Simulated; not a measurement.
## TlBr (Pm-3m): phonons at finite temperature

Wanted: self-consistent phonon frequencies, thermal pressure and a stability verdict for TlBr.

Calculated with an electronic-structure code; DFT LDA, scalar-relativistic, plane waves, PAW.

### Step 1. Starting point

Symmetry: Pm-3m, No. 221, cubic system. The conventional cell has a = 3.980 Å, b = 3.980 Å, c = 3.980 Å, α = 90.00°, β = 90.00°, γ = 90.00°. Nearest to Tl lie 8 Br at 3.45 Å. Nearest to Br lie 8 Tl at 3.45 Å. Farther neighbours and most contacts between anions are not listed.

Structure file:

```cif
data_structure
_symmetry_space_group_name_H-M 'P 1'
_symmetry_Int_Tables_number 1
_cell_length_a 3.9800
_cell_length_b 3.9800
_cell_length_c 3.9800
_cell_angle_alpha 90.000
_cell_angle_beta 90.000
_cell_angle_gamma 90.000
_cell_volume 63.04
loop_
_atom_site_label
_atom_site_type_symbol
_atom_site_fract_x
_atom_site_fract_y
_atom_site_fract_z
_atom_site_occupancy
Tl1 Tl 0.00000 0.00000 0.00000 1
Br2 Br 0.50000 0.50000 0.50000 1
```

### Step 2. A first coarse run

Before spending time, one coarse run tells the gap and the pressure of the starting cell.

input.yaml

```yaml
crystal:
  lattice:
    - [3.98, 0.0, 0.0]
    - [0.0, 3.98, 0.0]
    - [0.0, 0.0, 3.98]
  atoms:
    - { symbol: Tl, position: [0.0, 0.0, 0.0] }
    - { symbol: Br, position: [0.5, 0.5, 0.5] }
kpoints:
  mp_grid: { grid: [4, 4, 4] }
hamiltonian:
  xc: lda
scf:
  occupations: { method: gaussian, width: 0.1 }
output:
  forces: true
  stress: true
  eigenvalues: true
```

Started as:

```bash
$ dft run input.yaml --threads 18 --pin off --max-ram 92160MiB --backend cuda --events-out ev --progress --plain --runs-dir out
```

Numbers of over 12 decimals in the logs are rounded to 6 here.

What it wrote:

```text
Engine: dft, aarch64-unknown-linux-gnu
Pseudopotentials: kind: paw
Pseudopotential: Tl, paw, valence charge 13, recommended cutoff 420 eV (normal), Tl.paw
Pseudopotential: Br, paw, valence charge 7, recommended cutoff 420 eV (normal), Br.paw
Functional definition: SPW92
  exchange = slater_x
  correlation = pw_c
device memory: the entry about to start is reckoned to put 0.7 GiB on a device that reports 182.5 GiB free
GPU FFT provider: cuFFT
GPU libraries: cuBLAS 13.8.1, cuFFT 12.4.0, cuSOLVER 12.3.2
GPU matrix products: emulated (plane waves: as basis.precision tells), large ones in fixed point in workspaces of 1.00 GiB
Crystal: 2 atoms, lattice volume = 63.045 Å³
Basis set: ecut = 420 eV, 1237 PW (Γ)
Bands: 14, of which v1, the nominal top of the filled ones, is band 10 counted from 1 (9 counted from 0)
Symmetry: 48 space group operations
Space group: Pm-3m (ITA 221), of the structure as read, at distance tolerance 4.0e-5 Å
k-points: 10 of 64
Non-local potential: Tl, projectors of the file, l = 0: 2, l = 1: 2, l = 2: 2, l = 3: 1
Non-local potential: Br, projectors of the file, l = 0: 2, l = 1: 2, l = 2: 2
PAW form: soft (Blöchl's): semilocal exchange-correlation on the pseudo side does not see the compensation charge
PAW frozen core: Tl, regenerated for the run's functional, and the local potential with it (the file was generated under x = pbe(κ = 0.804, μ = 0.219515), c = pbe(β = 0.066725))
PAW frozen core: Br, regenerated for the run's functional, and the local potential with it (the file was generated under x = pbe(κ = 0.804, μ = 0.219515), c = pbe(β = 0.066725))
PAW one-centre angular grid: Tl, 590 points (default); XC on 64 Gauss nodes
PAW one-centre angular grid: Br, 110 points (default); XC on 64 Gauss nodes
Initial density: superposition of atomic densities (neutral atoms: chi_scale 0, normalization atom), corrected by the library's trained network
Initial wavefunctions: pseudopotential atomic-orbital guess
GPU buffer pool allocated for 19683 grid points (all kernels)
GPU transforms: local potential and band sums: pruned to the plane-wave sphere, on 27×27×27
Functional: x = slater, c = lda
SCF iter   1: F=—  HF=-13841.856038 eV  |F-HF|=—  |Δ(HF+E_count)|=         —  Δρ=4.31e-3  dr2=1.15e-2  ethr=1.77e-3  ⟨swp⟩=6.4  Hψ=816  notcnv=0
preconditioner: auto → Resta (q_TF=auto, 2.253 Å⁻¹)  ε∞=3.7  [insulator: Δε(μ)=1.609 eV  Ē_g=12.842 eV  σ=0.100 eV  W_gap=1.00  n_scr=18 (ndim 8)  ℏωp=20.9 eV  f_vac=0.000  D(μ)=0.00/eV (n_scr^D=0)  ε∞_Penn≈3.7]
SCF iter   2: F=—  HF=-13841.851277 eV  |F-HF|=—  |Δ(HF+E_count)|=   4.76e-3  Δρ=2.10e-3  dr2=2.68e-3  ethr=5.74e-5  ⟨swp⟩=2.6  Hψ=298  notcnv=0
SCF iter   3: F=—  HF=-13841.850430 eV  |F-HF|=—  |Δ(HF+E_count)|=   8.47e-4  Δρ=3.80e-4  dr2=8.12e-5  ethr=1.34e-5  ⟨swp⟩=2.5  Hψ=231  notcnv=0
SCF iter   4: F=—  HF=-13841.850475 eV  |F-HF|=—  |Δ(HF+E_count)|=   4.53e-5  Δρ=5.56e-5  dr2=2.26e-6  ethr=4.06e-7  ⟨swp⟩=2.7  Hψ=239  notcnv=0
SCF iter   5: F=—  HF=-13841.850475 eV  |F-HF|=—  |Δ(HF+E_count)|=   2.73e-7  Δρ=1.58e-5  dr2=1.19e-7  ethr=1.13e-8  ⟨swp⟩=2.4  Hψ=221  notcnv=0
SCF iter   6: F=-13841.850475 eV  HF=-13841.850475 eV  |F-HF|=3.61e-9  |Δ(HF+E_count)|=   4.52e-8  Δρ=3.21e-6  dr2=8.46e-9  ethr=5.00e-10  ⟨swp⟩=6.1  Hψ=743  notcnv=0
SCF 1 converged in 6 iterations: F = -13841.850475 eV  dr2 = 8.46e-9
  greatest PAW one-centre occupation: 0.966 electrons in one spin orbital (limit 2), on the Tl atom at site 0 (counted from 0), in its partial waves of l = 2
SCF converged after 6 iterations
Free energy (F): -13841.850475 eV
Harris-Foulkes:  -13841.850475 eV  (|F-HF|=3.61e-9)
Internal energy: -13841.850475 eV  (E = F + TS)
E sigma→0 (E₀):  -13841.850475 eV
Fermi energy:    5.630591 eV
--- Per-component energies (eV) ---
  E_band       = -48.064709
  E_kinetic    = 464.273039
  E_local      = -1225.786527  (includes V_loc(G=0)·N_el)
  E_nonlocal   = 393.671192
  E_hartree    = 425.374834
  E_xc         = -489.730557
  E_vxc        = -247.182599  (∫ρ·V_xc dr)
  E_paw        = -12026.766807  (= ΣΔE_a)
  E_vpaw       = -283.790016  (= ΣTr[D̂ρ^β])
  E_aug_tail   = 0.000031  (compensation charges beyond the density's cutoff)
  E_ewald      = -1382.950630
  E_core_change = 0.064950  (= ΣΔE_core)
  E_smearing   = -0.000000  (= −TS)
  E_closure    = 0.000000  (closes the sum)
  Σ components = -13841.850475   (vs F -13841.850475, Δ=0.00e0)
--- Forces (eV/Å), atoms counted from 1 ---
  atom   1  Tl    -0.00000000    -0.00000000    -0.00000000
  atom   2  Br    -0.00000000    -0.00000000     0.00000000
  max |Σ_I F_I| component: 5.72e-24 eV/Å
--- Stress (GPa, compression-positive) ---
       -2.601202       0.000000       0.000000
       -0.000000      -2.601202       0.000000
        0.000000       0.000000      -2.601202
  P = ⅓ Tr σ = -2.6012 GPa (-26.012 kbar)
--- Band table (eV; the first three rows and the last of 10) ---
  k-point 0: bands = [... 6 lower, 0.0016, 3.5232, 3.5232, 3.5232, 11.6770, 11.6770, 11.8829, 11.8829]
  k-point 1: bands = [... 6 lower, -0.4257, 3.7681, 3.7681, 3.8680, 8.7262, 11.1473, 11.1473, 12.0564]
  k-point 2: bands = [... 6 lower, -0.8400, 4.0446, 4.0446, 4.8015, 6.4597, 10.4234, 10.4234, 12.6931]
  k-point 9: bands = [... 6 lower, 1.9247, 2.9044, 2.9044, 2.9044, 6.7714, 6.7714, 6.7715, 17.4182]
```

It took 1.3 s on 1 × NVIDIA GB200 with 18 threads of Arm Neoverse V2, shared host; peak memory 1.1 GiB; 1.9 s of CPU time.

In the SCF lines HF is the Harris–Foulkes energy and dr2 the Hartree energy of the density residual, in eV; the loop may stop once dr2 is under the threshold and the program's other checks hold. Hψ counts applications of the Hamiltonian.

A gap read on the k-mesh alone can miss the band edges.

Numbers from this step:

| Property | Result |
| --- | --- |
| pressure | -2.601 GPa |
| gap on the k-mesh | 1.658 eV |
| volume per atom | 31.52 Å³ |

The start is under -2.6 GPa at this level and looks like an insulator or semiconductor on this mesh.

### Step 3. Relaxation

The vibrations must be taken about the equilibrium of this functional, not about the starting cell, so the structure is relaxed.

input.yaml, the sections that differ from step 2:

```yaml
kpoints:
  mp_grid: { grid: [8, 8, 8] }
scf:
  occupations: { method: gaussian, width: 0.02 }
relax:
  adjacent_minimum: "off"
  f_tol: 0.005
  max_steps: 80
  cell: { stress_tol: 0.05 }
# crystal, hamiltonian, output: as in step 2
```

What it wrote:

```text
[...]
Crystal: 2 atoms, lattice volume = 63.045 Å³
Basis set: ecut = 420 eV, 1237 PW (Γ)
Bands: 14, of which v1, the nominal top of the filled ones, is band 10 counted from 1 (9 counted from 0)
Symmetry: 48 space group operations
[...]
k-points: 35 of 512
[...]
SCF iter   1: F=—  HF=-13841.870799 eV  |F-HF|=—  |Δ(HF+E_count)|=         —  Δρ=4.50e-3  dr2=1.41e-2  ethr=1.77e-3  ⟨swp⟩=6.6  Hψ=2854  notcnv=0
[...]
SCF iter   2: F=—  HF=-13841.865742 eV  |F-HF|=—  |Δ(HF+E_count)|=   5.06e-3  Δρ=2.21e-3  dr2=3.17e-3  ethr=7.07e-5  ⟨swp⟩=2.5  Hψ=1188  notcnv=0
[...]
SCF iter   6: F=-13841.864802 eV  HF=-13841.864802 eV  |F-HF|=2.99e-9  |Δ(HF+E_count)|=   3.05e-8  Δρ=4.37e-6  dr2=1.41e-8  ethr=5.00e-10  ⟨swp⟩=6.0  Hψ=2710  notcnv=0
SCF 1 converged in 6 iterations: F = -13841.864802 eV  dr2 = 1.41e-8
[...]
relax step   1: F+E_penalty+E_count = -13841.86480211 eV  Δ(F+E_penalty+E_count) = +0.000e0 eV  max|allowed force component| = 6.893e-26 eV/Å  Δτ_max = 0.0000 Å  P = -2.743 GPa  Ω = 63.045 Å³  (6 SCF iters, dr2 threshold 1.00e-7 eV, accepted)
[...]
Crystal: 2 atoms, lattice volume = 58.882 Å³
Basis set: ecut = 420 eV, 1189 PW (Γ)
[...]
iter 1 solved again at ethr=3.20e-5 eV; its pass at ethr=3.10e-3 eV (dr2=6.39e-3 eV) is discarded
[...]
SCF iter   2: F=—  HF=-13841.918487 eV  |F-HF|=—  |Δ(HF+E_count)|=   2.24e-3  Δρ=1.13e-3  dr2=7.03e-4  ethr=3.13e-5  ⟨swp⟩=2.5  Hψ=878  notcnv=0
[...]
SCF iter   5: F=-13841.918278 eV  HF=-13841.918278 eV  |F-HF|=5.71e-9  |Δ(HF+E_count)|=   5.84e-7  Δρ=1.66e-5  dr2=7.52e-8  ethr=1.00e-9  ⟨swp⟩=6.3  Hψ=2865  notcnv=0
SCF 2 converged in 5 iterations: F = -13841.918278 eV  dr2 = 7.52e-8
relax step   2: F+E_penalty+E_count = -13841.91827846 eV  Δ(F+E_penalty+E_count) = -5.348e-2 eV  max|allowed force component| = 1.513e-25 eV/Å  Δτ_max = 0.0000 Å  P = -1.196 GPa  Ω = 58.882 Å³  energy of the carried Pulay correction = +7.403e-4 eV  (5 SCF iters, dr2 threshold 2.00e-7 eV, accepted)
[...]
Crystal: 2 atoms, lattice volume = 56.025 Å³
[...]
SCF iter   5: F=-13841.927002 eV  HF=-13841.927002 eV  |F-HF|=5.91e-9  |Δ(HF+E_count)|=   5.29e-7  Δρ=6.44e-6  dr2=1.87e-8  ethr=1.00e-9  ⟨swp⟩=6.3  Hψ=2817  notcnv=0
SCF 3 converged in 5 iterations: F = -13841.927002 eV  dr2 = 1.87e-8
relax step   3: F+E_penalty+E_count = -13841.92700238 eV  Δ(F+E_penalty+E_count) = -8.724e-3 eV  max|allowed force component| = 4.222e-25 eV/Å  Δτ_max = 0.0000 Å  P = +0.361 GPa  Ω = 56.025 Å³  energy of the carried Pulay correction = +1.301e-3 eV  (5 SCF iters, dr2 threshold 2.00e-7 eV, accepted)
[...]
relax step   4: F+E_penalty+E_count = -13841.92752350 eV  Δ(F+E_penalty+E_count) = -5.211e-4 eV  max|allowed force component| = 8.961e-25 eV/Å  Δτ_max = 0.0000 Å  P = -0.029 GPa  Ω = 56.662 Å³  energy of the carried Pulay correction = +1.172e-3 eV  (4 SCF iters, dr2 threshold 2.00e-7 eV, accepted)
[...]
SCF iter   1: F=—  HF=-13841.926498 eV  |F-HF|=—  |Δ(HF+E_count)|=         —  Δρ=1.30e-4  dr2=1.72e-6  ethr=7.30e-8  ⟨swp⟩=4.2  Hψ=4765  notcnv=0
[...]
SCF iter   2: F=—  HF=-13841.926442 eV  |F-HF|=—  |Δ(HF+E_count)|=   5.57e-5  Δρ=6.19e-5  dr2=3.17e-7  ethr=8.62e-9  ⟨swp⟩=2.0  Hψ=704  notcnv=0
[...]
SCF iter   6: F=-13841.926442 eV  HF=-13841.926442 eV  |F-HF|=0.00e0  |Δ(HF+E_count)|=  1.82e-11  Δρ=1.06e-7  dr2=1.43e-12  ethr=1.00e-12  ⟨swp⟩=6.0  Hψ=2322  notcnv=0
SCF 5 converged in 6 iterations: F = -13841.926442 eV  dr2 = 1.43e-12
relax step   5: F+E_penalty+E_count = -13841.92644245 eV  Δ(F+E_penalty+E_count) = +1.081e-3 eV  max|allowed force component| = 1.557e-28 eV/Å  Δτ_max = 0.0000 Å  P = -0.036 GPa  Ω = 56.662 Å³  stress off target by 3.64e-2 GPa  SCF on the basis re-selected at this cell (its energy is not comparable with the rows above)  (6 SCF iters)
basis re-selected at this cell: Δ(F+E_penalty+E_count) = +1.081e-3 eV, ΔP = -0.007 GPa vs the last step (what re-selecting the basis moved, of the pressure what is left beyond the Pulay correction that the steps carried, after the strain that the cell walked since its last selection, with what the two solves' SCF thresholds leave and, on support functions, any second-order correction that the steps lacked; it is no m [...]
SCF converged after 6 iterations
Free energy (F): -13841.926442 eV
[...]
Internal energy: -13841.926442 eV  (E = F + TS)
E sigma→0 (E₀):  -13841.926442 eV
Fermi energy:    7.029140 eV
[...]
--- Stress (GPa, compression-positive) ---
       -0.036418       0.000000      -0.000000
       -0.000000      -0.036418       0.000000
       -0.000000       0.000000      -0.036418
  P = ⅓ Tr σ = -0.0364 GPa (-0.364 kbar)
--- Band table (eV; the first three rows and the last of 35) ---
  k-point 0: bands = [... 6 lower, 1.2613, 4.5498, 4.5498, 4.5498, 12.9057, 12.9057, 13.7928, 13.7928]
  k-point 1: bands = [... 6 lower, 1.0531, 4.6355, 4.6355, 4.6821, 12.0522, 12.9972, 13.5012, 13.5012]
  k-point 2: bands = [... 6 lower, 0.5854, 4.8547, 4.8547, 5.0856, 10.3141, 12.8189, 12.8189, 13.2562]
  k-point 34: bands = [... 6 lower, 3.4730, 3.8823, 3.8823, 3.8823, 7.8371, 7.8371, 7.8371, 19.6097]
--- Relaxed structure (4 steps of the walk, 4 accepted, 1 SCFs on fresh bases) ---
  F+E_penalty+E_count = -13841.92644245 eV   max|allowed force component| = 1.557e-28 eV/Å   (the final SCF, on the basis selected at the relaxed cell)
  cell:  # Å, volume = 56.6621 Å³
    - [3.840881, 0, 0]
    - [0, 3.840881, 0]
    - [0, 0.0, 3.840881]
  atoms:
    - { symbol: Tl, position: [0, 0, 0] }
    - { symbol: Br, position: [0.5, 0.500000, 0.500000] }
```

It took 2.8 s on 1 × NVIDIA GB200 with 18 threads; peak memory 1.1 GiB.

The steps of the relaxation:

| step | energy less that of the first step (eV) | largest force component (eV/Å) | pressure (GPa) | volume (Å³) |
| --- | --- | --- | --- | --- |
| 1 | 0.0000 | 0.0000 | -2.74 | 63.04 |
| 2 | -0.0535 | 0.0000 | -1.20 | 58.88 |
| 3 | -0.0622 | 0.0000 | 0.36 | 56.02 |
| 4 | -0.0627 | 0.0000 | -0.03 | 56.66 |
| 5* | -0.0616 | 0.0000 | -0.04 | 56.66 |

Relaxation steps marked * repeat the geometry before them on a plane-wave basis chosen anew for their cell, so energy and pressure can jump there.

Forces are held to the 48 operations that the run works with; a distortion that breaks them can't arise in this run.

```
conventional cell, symmetrised  before  after   change
                         a (Å)   3.980  3.841   -3.5 %
                         b (Å)   3.980  3.841   -3.5 %
                         c (Å)   3.980  3.841   -3.5 %
              volume (Å³/atom)   31.52  28.33  -10.1 %
```

The relaxed structure:

```cif
data_structure
_symmetry_space_group_name_H-M 'P 1'
_symmetry_Int_Tables_number 1
_cell_length_a 3.8409
_cell_length_b 3.8409
_cell_length_c 3.8409
_cell_angle_alpha 90.000
_cell_angle_beta 90.000
_cell_angle_gamma 90.000
_cell_volume 56.66
loop_
_atom_site_label
_atom_site_type_symbol
_atom_site_fract_x
_atom_site_fract_y
_atom_site_fract_z
_atom_site_occupancy
Tl1 Tl 0.00000 0.00000 0.00000 1
Br2 Br 0.50000 0.50000 0.50000 1
```

Numbers from this step:

```yaml
pressure: -0.03642 GPa
gap_on_the_k_mesh: 1.368 eV
volume_per_atom: 28.33 Å³
```

The relaxation ends with a pressure of -0.04 GPa.

### Step 4. A second relaxation

The relaxation is run once more from where the first one ended, as the script does after a large change of volume or of the gap, with mesh and occupations reviewed.

input.yaml, as its differences from that of step 3:

```diff
@@ -2,5 +2,5 @@
   lattice:
-    - [3.98, 0.0, 0.0]
-    - [0.0, 3.98, 0.0]
-    - [0.0, 0.0, 3.98]
+    - [3.8408810932, 0.0, 0.0]
+    - [0.0, 3.8408810932, 0.0]
+    - [0.0, 0.0, 3.8408810932]
   atoms:
```

What it wrote:

```text
[...]
GPU FFT provider: cuFFT
GPU libraries: cuBLAS 13.8.1, cuFFT 12.4.0, cuSOLVER 12.3.2
[...]
Crystal: 2 atoms, lattice volume = 56.662 Å³
Basis set: ecut = 420 eV, 1141 PW (Γ)
Bands: 14, of which v1, the nominal top of the filled ones, is band 10 counted from 1 (9 counted from 0)
Symmetry: 48 space group operations
[...]
k-points: 35 of 512
[...]
k-point 34: bands = [... 6 lower, 3.4730, 3.8823, 3.8823, 3.8823, 7.8371, 7.8371, 7.8371, 19.6097]
--- Relaxed structure (1 steps of the walk, 1 accepted, 1 SCFs on fresh bases) ---
[...]
cell:  # Å, volume = 56.6621 Å³
    - [3.8408810932, 0.0, 0.0]
    - [0.0, 3.8408810932, 0.0]
    - [0.0, 0.0, 3.8408810932]
  atoms:
    - { symbol: Tl, position: [0.0, 0.0, 0.0] }
    - { symbol: Br, position: [0.5, 0.5, 0.5] }
[key lines of the parts left out:]
SCF converged after 5 iterations
Free energy (F): -13841.926442 eV
Fermi energy:    7.029140 eV
P = ⅓ Tr σ = -0.0364 GPa (-0.364 kbar)
```

Elapsed: 1.8 s, on 1 × NVIDIA GB200 with 18 threads; peak memory 1.1 GiB; 3.3 s of CPU time.

Little changed from the start: no atom moved by 0.005 Å and no cell edge by 0.1 %.

### Step 5. Relaxing to small residual forces and stress

The relaxation is repeated with tighter thresholds on force and stress, since phonons are sensitive to what is left; a change of mesh or smearing in the input moves the cell too.

input.yaml, the sections that differ from step 4:

```yaml
kpoints:
  mp_grid: { grid: [9, 9, 9] }
scf:
  occupations: { method: fixed }
relax:
  adjacent_minimum: "off"
  f_tol: 0.001
  max_steps: 60
  cell: { stress_tol: 0.01 }
# crystal, hamiltonian, output: as in step 4
```

What it wrote:

```text
[...]
GPU FFT provider: cuFFT
GPU libraries: cuBLAS 13.8.1, cuFFT 12.4.0, cuSOLVER 12.3.2
[...]
Crystal: 2 atoms, lattice volume = 56.662 Å³
Basis set: ecut = 420 eV, 1141 PW (Γ)
Bands: 14, of which v1, the nominal top of the filled ones, is band 10 counted from 1 (9 counted from 0)
Symmetry: 48 space group operations
[...]
k-points: 35 of 729
[...]
k-point 34: bands = [... 6 lower, 3.1936, 3.8656, 3.8666, 3.8666, 8.0241, 8.0241, 8.4529, 18.9429]
--- Relaxed structure (2 steps of the walk, 2 accepted, 1 SCFs on fresh bases) ---
[...]
cell:  # Å, volume = 56.6051 Å³
    - [3.839593, 0, 0.0]
    - [0, 3.839593, 0]
    - [0.0, 0, 3.839593]
  atoms:
    - { symbol: Tl, position: [0, 0, 0] }
    - { symbol: Br, position: [0.5, 0.5, 0.5] }
[key lines of the parts left out:]
SCF converged after 5 iterations
Free energy (F): -13841.926672 eV
Fermi energy:    6.188982 eV
P = ⅓ Tr σ = -0.0086 GPa (-0.086 kbar)
```

Run time: 2 s. Hardware: 1 × NVIDIA GB200 with 18 threads; peak memory 1.1 GiB; 3.8 s of CPU time.

Little changed from the start: no atom moved by 0.005 Å and no cell edge by 0.1 %.

Numbers from this step:

```yaml
pressure: -0.008566 GPa
gap_on_the_k_mesh: 1.779 eV
volume_per_atom: 28.30 Å³
```

The residual pressure is -0.0086 GPa, small enough for phonons.

(Continued in part 2 of 2.)

[Logs are printed without paths, hosts, clocks, repeated set-up lines and the standing remarks that a program may print on its own settings, such as how far it seeks lower states.]

[Hosts, paths, dates, database ids (printed as entryN), source tags and the programs' standing remarks are cut or masked in the printed files.]

[A step with changed settings may run another functional than the one named; its input shows which.]
